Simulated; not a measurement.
# Charge state +1 of Na_i (void) in SiC (P6_3mc)

Aim: the structure, spin and electronic states of Na_i (void) in SiC (P6_3mc) with charge +1. The model is a cell of 108 host atoms with 1 Na put in.

Program: an electronic-structure code. Level of theory: plane-wave PAW DFT, r2SCAN; relaxation and single points of a defect supercell at fixed charge in a uniform background. Results are calculated unless marked as measured.

**1. Starting point**

The cell holds 109 atoms: 54 Si, 54 C and 1 Na. Cell: a = 9.236 Å, b = 9.236 Å, c = 15.108 Å, α = 90.0°, β = 90.0°, γ = 120.0°. It derives from SiC (space group P6_3mc). Nearest the centre at fractional (0.111, 0.222, 0.437): Na109 at 0.00 Å, Si5 at 2.01 Å, Si53 at 2.01 Å, Si17 at 2.01 Å, C8 at 2.01 Å, C56 at 2.01 Å, C20 at 2.01 Å, Si74 at 2.37 Å. The cell carries charge +1.

Screening for the image-charge correction: ε∞ = (7.09, 7.09, 7.35), ε0 = (10.43, 10.43, 10.95), computed on the host (DFPT, PBEsol, on the r2SCAN cell), and a cell off the functional's own equilibrium shifts the ionic part.

The cell's shortest repeat is 9.2 Å.

**2. Relaxing the atoms, r2SCAN**

Random displacements of about 0.05 Å break the site symmetry at the start, so that the relaxation can reach a distorted minimum if there is one. Forces are taken at one point at (¼, ¼, ¼). The cell holds 1 electron fewer than the neutral one, with a uniform background that keeps it neutral on the whole.

Input file qp1.relax/input.yaml:

```yaml
crystal:
  lattice:
    - [3.07866498, 0.0, 0.0]
    - [-1.53933249, 2.66620208, 0.0]
    - [0.0, 0.0, 15.1078644]
  atoms:
    - { symbol: Si, position: [0.33333333, 0.66666667, 0.8329854] }
    - { symbol: Si, position: [0.66666667, 0.33333333, 0.3329854] }
    - { symbol: Si, position: [0.66666667, 0.33333333, 0.66650102] }
    - { symbol: Si, position: [0.33333333, 0.66666667, 0.16650102] }
    - { symbol: Si, position: [0.0, 0.0, 0.49972248] }
    - { symbol: Si, position: [0.0, 0.0, 0.99972248] }
    - { symbol: C, position: [0.0, 0.0, 0.87436694] }
    - { symbol: C, position: [0.0, 0.0, 0.37436694] }
    - { symbol: C, position: [0.33333333, 0.66666667, 0.70799668] }
    - { symbol: C, position: [0.66666667, 0.33333333, 0.20799668] }
    - { symbol: C, position: [0.66666667, 0.33333333, 0.54152848] }
    - { symbol: C, position: [0.33333333, 0.66666667, 0.04152848] }
  supercell: [3, 3, 1]
  defects:
    - { interstitial: { symbol: Na, position: [0.111111, 0.222222, 0.437048] } }
total_charge: 1
basis:
  ecutwfc: 500
  xc_grid: 2
hamiltonian:
  xc: r2scan
  pseudopotentials: { kind: paw, paw: { folder: soft_1 } }
kpoints:
  mp_grid: { grid: [1, 1, 1], shift: [0.25, 0.25, 0.25] }
scf:
  occupations: { method: fixed }
  max_iter: 60
output:
  forces: true
  charged_corrections:
    epsilon: [7.09, 7.09, 7.35]
    static_epsilon: [10.43, 10.43, 10.95]
relax:
  f_tol: 0.02
  max_steps: 80
  random_displacement: { amplitude: 0.05, seed: 1960 }
checkpoint:
  write: "../qp1.relax.run"
  compress: false
  write_wavefunctions: true
  write_every: 100000
```

Started as:

```bash
dft run input.yaml --threads 4 --pin off --max-ram 15073MiB --backend cpu --events-out ev --progress --plain --runs-dir out
```

Numbers of over 12 decimals in the logs are rounded to 6 here.

The log of the run:

```text
[... repeated set-up lines and file paths are left out, and long positions are rounded to six places ...]
Engine: dft, aarch64-unknown-linux-gnu
Pseudopotentials: kind: paw
Pseudopotential: Si, paw, valence charge 4, recommended cutoff 500 eV (meta_gga), soft_1/Si.paw
Pseudopotential: C, paw, valence charge 4, recommended cutoff 500 eV (meta_gga), soft_1/C.paw
Pseudopotential: Na, paw, valence charge 9, recommended cutoff 500 eV (meta_gga), soft_1/Na.paw
Functional definition: r2SCAN
  parameter k0 = 0.174
  parameter k1 = 0.065
  parameter a1 = 4.9479
  exchange = r2scan_x(k0 = k0, k1 = k1, a1 = a1)
  correlation = r2scan_c
Crystal: 109 atoms, lattice volume = 1116.095 Å³
Basis set: ecut = 500 eV, 28399 PW (Γ), exchange–correlation on 144×144×240 points (8 copies of the dense FFT grid, shifted against one another)
Bands: 329, of which v1, the nominal top of the filled ones, is band 220 counted from 1 (219 counted from 0)
Symmetry: 1 space group operations
k-points: 1
Non-local potential: Si, projectors of the file, l = 0: 2, l = 1: 2, l = 2: 1
Non-local potential: C, projectors of the file, l = 0: 2, l = 1: 2, l = 2: 1
Non-local potential: Na, projectors of the file, l = 0: 3, l = 1: 2, l = 2: 1
PAW form: soft (Blöchl's): semilocal exchange-correlation on the pseudo side does not see the compensation charge
PAW frozen core: Si, regenerated for the run's functional (the file was generated under x = pbe(κ = 0.804, μ = 0.219515), c = pbe(β = 0.066725))
PAW frozen core: C, regenerated for the run's functional (the file was generated under x = pbe(κ = 0.804, μ = 0.219515), c = pbe(β = 0.066725))
PAW frozen core: Na, regenerated for the run's functional (the file was generated under x = pbe(κ = 0.804, μ = 0.219515), c = pbe(β = 0.066725))
PAW one-centre angular grid: Si, 302 points (default); XC on 160 Gauss nodes
PAW one-centre angular grid: C, 302 points (default); XC on 219 of its mesh's 2255 points in the sphere
PAW one-centre angular grid: Na, 302 points (default); XC on 317 of its mesh's 2451 points in the sphere
Initial density: superposition of atomic densities (chi_scale 0.1, normalization cell, long waves kept (reshape's long-wave potential 0.46 eV rms))
Initial wavefunctions: pseudopotential atomic-orbital guess
Functional: x = r2scan, c = r2scan; τ floored in thin density (d = 2e-4 eV/Å³)
SCF iter   1: F=—  HF=-49683.981621 eV  |F-HF|=—  |Δ(HF+E_count)|=         —  Δρ=1.34e-1  dr2=2.48e2  dr2_τ=2.76e1  ethr=3.10e-3  ⟨swp⟩=5.0  Hψ=1119  notcnv=0  defer=104
preconditioner: auto → Resta (q_TF=auto, 2.336 Å⁻¹)  ε∞=3.9  [insulator: Δε(μ)=3.556 eV  Ē_g=13.623 eV  n_scr=244 (ndim 8)  ℏωp=23.1 eV  f_vac=0.000  ε∞_Penn≈3.9]
SCF iter   2: F=—  HF=-49621.962589 eV  |F-HF|=—  |Δ(HF+E_count)|=    6.20e1  Δρ=4.96e-2  dr2=2.73e1  dr2_τ=2.74e0  ethr=3.10e-3  ⟨swp⟩=3.0  Hψ=687  notcnv=0  defer=104
SCF iter   3: F=—  HF=-49622.957272 eV  |F-HF|=—  |Δ(HF+E_count)|=   9.95e-1  Δρ=1.86e-2  dr2=2.61e0  dr2_τ=9.33e-2  ethr=3.10e-3  ⟨swp⟩=3.0  Hψ=450  notcnv=0  defer=106
SCF iter   4: F=—  HF=-49623.436645 eV  |F-HF|=—  |Δ(HF+E_count)|=   4.79e-1  Δρ=1.96e-3  dr2=3.68e-2  dr2_τ=4.74e-3  ethr=5.92e-4  ⟨swp⟩=3.0  Hψ=549  notcnv=0  defer=106
SCF iter   5: F=—  HF=-49623.443176 eV  |F-HF|=—  |Δ(HF+E_count)|=   6.53e-3  Δρ=5.28e-4  dr2=2.71e-3  dr2_τ=2.12e-4  ethr=8.36e-6  ⟨swp⟩=3.0  Hψ=443  notcnv=0  defer=107
SCF iter   6: F=—  HF=-49623.443640 eV  |F-HF|=—  |Δ(HF+E_count)|=   4.64e-4  Δρ=1.44e-4  dr2=2.77e-4  dr2_τ=3.20e-5  ethr=6.15e-7  ⟨swp⟩=2.0  Hψ=493  notcnv=0  defer=107
SCF iter   7: F=-49623.443636 eV  HF=-49623.443636 eV  |F-HF|=1.99e-7  |Δ(HF+E_count)|=   4.15e-6  Δρ=2.92e-5  dr2=8.43e-6  dr2_τ=6.23e-7  ethr=2.27e-9  ⟨swp⟩=4.0  Hψ=1242  notcnv=0
SCF 1 converged in 7 iterations: F = -49623.443636 eV  dr2 = 8.43e-6
  greatest PAW one-centre occupation: 1.003 electrons in one spin orbital (limit 2), on the Na atom at site 108 (counted from 0), in its partial waves of l = 1
relax step   1: F+E_penalty+E_count = -49623.44363595 eV  Δ(F+E_penalty+E_count) = +0.000e0 eV  max|allowed force component| = 7.098e0 eV/Å  Δτ_max = 0.0000 Å  (7 SCF iters, dr2 threshold 1.00e-5 eV, accepted)
[... the SCF cycles and remarks between the steps are left out from here to the last step ...]
relax step   2: F+E_penalty+E_count = -49628.83839221 eV  Δ(F+E_penalty+E_count) = -5.395e0 eV  max|allowed force component| = 2.309e0 eV/Å  Δτ_max = 0.1595 Å  (6 SCF iters, dr2 threshold 1.00e-4 eV, accepted)
relax step   3: F+E_penalty+E_count = -49630.10110733 eV  Δ(F+E_penalty+E_count) = -1.263e0 eV  max|allowed force component| = 3.112e-1 eV/Å  Δτ_max = 0.0828 Å  (6 SCF iters, dr2 threshold 1.00e-4 eV, accepted)
relax step   4: F+E_penalty+E_count = -49630.10683941 eV  Δ(F+E_penalty+E_count) = -5.732e-3 eV  max|allowed force component| = 1.337e-1 eV/Å  Δτ_max = 0.0341 Å  (5 SCF iters, dr2 threshold 6.05e-6 eV, accepted)
relax step   5: F+E_penalty+E_count = -49630.11241153 eV  Δ(F+E_penalty+E_count) = -5.572e-3 eV  max|allowed force component| = 3.905e-2 eV/Å  Δτ_max = 0.0103 Å  (5 SCF iters, dr2 threshold 1.12e-6 eV, accepted)
SCF iter   1: F=—  HF=-49630.113525 eV  |F-HF|=—  |Δ(HF+E_count)|=         —  Δρ=1.44e-4  dr2=6.07e-4  dr2_τ=2.25e-4  ethr=8.68e-7  ⟨swp⟩=4.0  Hψ=602  notcnv=0  defer=107
SCF iter   2: F=—  HF=-49630.113436 eV  |F-HF|=—  |Δ(HF+E_count)|=   8.89e-5  Δρ=7.81e-5  dr2=8.13e-5  dr2_τ=5.54e-7  ethr=1.38e-7  ⟨swp⟩=2.0  Hψ=362  notcnv=0  defer=105
SCF iter   3: F=—  HF=-49630.112965 eV  |F-HF|=—  |Δ(HF+E_count)|=   4.71e-4  Δρ=2.08e-5  dr2=3.32e-6  dr2_τ=1.09e-7  ethr=1.85e-8  ⟨swp⟩=2.0  Hψ=380  notcnv=0  defer=104
SCF iter   4: F=—  HF=-49630.112965 eV  |F-HF|=—  |Δ(HF+E_count)|=   4.54e-7  Δρ=3.61e-6  dr2=1.37e-7  dr2_τ=9.40e-9  ethr=7.54e-10  ⟨swp⟩=2.0  Hψ=410  notcnv=0  defer=104
SCF iter   5: F=-49630.112965 eV  HF=-49630.112965 eV  |F-HF|=8.65e-9  |Δ(HF+E_count)|=   4.83e-8  Δρ=1.08e-6  dr2=1.88e-8  dr2_τ=1.87e-9  ethr=2.27e-11  ⟨swp⟩=4.0  Hψ=979  notcnv=0
SCF 6 converged in 5 iterations: F = -49630.112965 eV  dr2 = 1.88e-8
relax step   6: F+E_penalty+E_count = -49630.11296504 eV  Δ(F+E_penalty+E_count) = -5.535e-4 eV  max|allowed force component| = 1.400e-2 eV/Å  Δτ_max = 0.0016 Å  (5 SCF iters, accepted)
NSCF: frozen V_eff on 1 k-points
the band table was solved once a step of the walk had ended and its energy, with any forces and stress, was formed, with the checks that follow a solve (1713 applications of the Hamiltonian). They found nothing against the state; [...]
iter 1 solved again at ethr=4.33e-12 eV; its pass at ethr=3.10e-3 eV (dr2=1.91e-8 eV) is discarded
SCF iter   1: F=—  HF=-49630.112965 eV  |F-HF|=—  |Δ(HF+E_count)|=         —  Δρ=1.08e-6  dr2=1.88e-8  dr2_τ=1.87e-9  ethr=4.33e-12  ⟨swp⟩=1.0  Hψ=915  notcnv=0
SCF iter   2: F=-49630.112965 eV  HF=-49630.112965 eV  |F-HF|=7.42e-10  |Δ(HF+E_count)|=  8.44e-10  Δρ=4.76e-7  dr2=2.44e-9  dr2_τ=1.41e-10  ethr=4.28e-12  ⟨swp⟩=3.0  Hψ=759  notcnv=0
SCF 7 converged in 2 iterations: F = -49630.112965 eV  dr2 = 2.44e-9
NSCF: frozen V_eff on 1 k-points
the band table was solved once a step of the walk had ended and its energy, with any forces and stress, was formed, with the checks that follow a solve (1068 applications of the Hamiltonian). They found nothing against the state; [...]
SCF converged after 2 iterations
Free energy (F): -49630.112965 eV
Harris-Foulkes:  -49630.112965 eV  (|F-HF|=7.42e-10)
Internal energy: -49630.112965 eV  (E = F + TS)
E sigma→0 (E₀):  -49630.112965 eV
Fermi energy:    9.242354 eV
--- Per-component energies (eV) ---
  E_band       = 1234.265274
  E_kinetic    = 7326.059070
  E_local      = -6857.538662  (includes V_loc(G=0)·N_el)
  E_nonlocal   = 2662.454886
  E_hartree    = 2414.726629
  E_xc         = -5510.105034
  E_vxc        = -6409.372240  (∫ρ·V_xc dr)
  E_paw        = -33772.344267  (= ΣΔE_a)
  E_vpaw       = -616.048758  (= ΣTr[D̂ρ^β])
  E_aug_tail   = 0.000735  (compensation charges beyond the density's cutoff)
  E_vtau       = 299.257185  (kinetic-family band-sum trace: ∫τ·v_τ [+ j·A + Jᵃ·Aᵃ] dr)
  E_ewald      = -15887.874877
  E_core_change = -5.491444  (= ΣΔE_core)
  E_smearing   = -0.000000  (= −TS)
  E_closure    = -0.000000  (closes the sum)
  E_deformation_potential = 18.286552  (in the stress; not in F)
  Σ components = -49630.112965   (vs F -49630.112965, Δ=0.00e0)
--- Forces (eV/Å), atoms counted from 1 ---
  atom   1  Si     0.00004767     0.00108428     0.00017911
  atom   2  Si    -0.00019286     0.00121807    -0.00139284
  [... 2 atoms left out ...]
  atom   5  Si     0.00014502    -0.00070003    -0.00688971
  [... 2 atoms left out ...]
  atom   8  C     -0.00223666    -0.00189586    -0.00381638
  [... 5 atoms left out ...]
  atom  14  Si     0.00269985    -0.00196283    -0.00073040
  [... 2 atoms left out ...]
  atom  17  Si     0.00073787    -0.00176786    -0.00735729
  [... 2 atoms left out ...]
  atom  20  C     -0.00507355     0.00114571    -0.00493957
  [... 32 atoms left out ...]
  atom  53  Si    -0.00012714    -0.00128614    -0.00718413
  [... 2 atoms left out ...]
  atom  56  C      0.00007039     0.00117589    -0.00381250
  [... 17 atoms left out ...]
  atom  74  Si     0.00484085     0.00071842    -0.00055949
  [... 34 atoms left out ...]
  atom 109  Na    -0.00124049     0.00117090     0.01345840
  max |Σ_I F_I| component: 5.92e-2 eV/Å
--- Charged-cell corrections in eV (Makov–Payne, q = +1.000 e, ε = [10.430, 10.430, 10.950]) ---
  F (periodic)     = -49630.112965  (uncorrected; the corrections below are reported, never added to it)
  E_corr1          = +0.166523  (monopole, q²α_M/2ε̄L, of the cell on which ε is isotropic)
  F Makov-Payne    = -49629.946442  (F + E_corr1; no measured alignment; for a localised charge, not one spread in a band: unchecked)
  no potential alignment in this run, which stands beside a crystal: run the host's input off dft write-host-input, and read the two finished runs by dft place-levels (neither reads a slab, a wire or a sheet, whose cell leaves a vacuum)
--- Band table (eV) ---
  k-point 0: bands = ["-44.6164", "-15.2883", "-15.2825", "-15.1873", [... 321 left out ...] "18.2068", "18.2567", "18.2817", "18.3276"]
--- Relaxed structure (6 steps of the walk, 6 accepted, 0 SCFs on fresh bases) ---
  F+E_penalty+E_count = -49630.11296504 eV   max|allowed force component| = 1.400e-2 eV/Å
  atoms:
    - { symbol: Si, position: [0.111907, 0.222005, 0.833406] }
    - { symbol: Si, position: [0.226010, 0.107848, 0.329480] }
    [... 2 atoms left out ...]
    - { symbol: Si, position: [-0.010131, -0.019024, 0.505359] }
    [... 2 atoms left out ...]
    - { symbol: C, position: [-0.004416, -0.006993, 0.373585] }
    [... 5 atoms left out ...]
    - { symbol: Si, position: [0.226341, 0.453140, 0.329511] }
    [... 2 atoms left out ...]
    - { symbol: Si, position: [-0.009577, 0.343585, 0.505420] }
    [... 2 atoms left out ...]
    - { symbol: C, position: [-0.003771, 0.337702, 0.373693] }
    [... 32 atoms left out ...]
    - { symbol: Si, position: [0.352994, 0.344129, 0.505358] }
    [... 2 atoms left out ...]
    - { symbol: C, position: [0.340876, 0.338311, 0.373582] }
    [... 17 atoms left out ...]
    - { symbol: Si, position: [0.880745, 0.107546, 0.329510] }
    [... 34 atoms left out ...]
    - { symbol: Na, position: [0.111131, 0.222798, 0.438307] }
```

Wall time 3.4 min (4 threads of Arm Neoverse V1, shared host); peak memory 3 GiB.

The steps of the relaxation:

| step | energy less that of the first step (eV) | largest force component (eV/Å) |
| --- | --- | --- |
| 1 | 0.0000 | 7.0975 |
| 2 | -5.3948 | 2.3091 |
| 3 | -6.6575 | 0.3112 |
| 4 | -6.6632 | 0.1337 |
| 5 | -6.6688 | 0.0390 |
| 6 | -6.6693 | 0.0140 |

The atoms that moved most (Å, from the sites as typed, ahead of the random displacement, the mean shift of all atoms taken out):

| atom | dx | dy | dz | length |
| --- | --- | --- | --- | --- |
| Si17 | -0.138 | 0.080 | 0.082 | 0.180 |
| Si53 | 0.129 | 0.085 | 0.081 | 0.175 |
| Si5 | -0.008 | -0.154 | 0.081 | 0.174 |
| Si74 | -0.061 | -0.030 | -0.056 | 0.089 |
| Si14 | -0.004 | 0.068 | -0.056 | 0.088 |
| C95 | -0.062 | 0.036 | 0.050 | 0.088 |
| C59 | 0.058 | 0.038 | 0.050 | 0.086 |
| C107 | -0.003 | -0.069 | 0.050 | 0.085 |

The largest force component ends at 0.0140 eV/Å, within the tolerance of 0.02 eV/Å. The energy fell by 6.67 eV, counted from the randomly displaced start.

Neighbours of Na109 at the end:

| atom | distance (Å) |
| --- | --- |
| C20 | 2.081 |
| C56 | 2.082 |
| C8 | 2.082 |
| Si17 | 2.182 |
| Si5 | 2.183 |
| Si53 | 2.184 |
| C11 | 2.370 |
| C83 | 2.371 |
| C23 | 2.372 |

(Part 1 of 2 ends here.)

[Logs are printed without paths, hosts, clocks, repeated set-up lines and the standing remarks that a program may print on its own settings, such as how far it seeks lower states.]

[Hosts, paths, dates, database ids (printed as entryN), source tags and the programs' standing remarks are cut or masked in the printed files.]

[A defect's name tells the site on which it was built; relaxed atoms can leave that site.]

[For some hosts the program warned that the k-mesh of the response run may be too coarse for force constants and the static dielectric constant; such warnings are not shown here.]
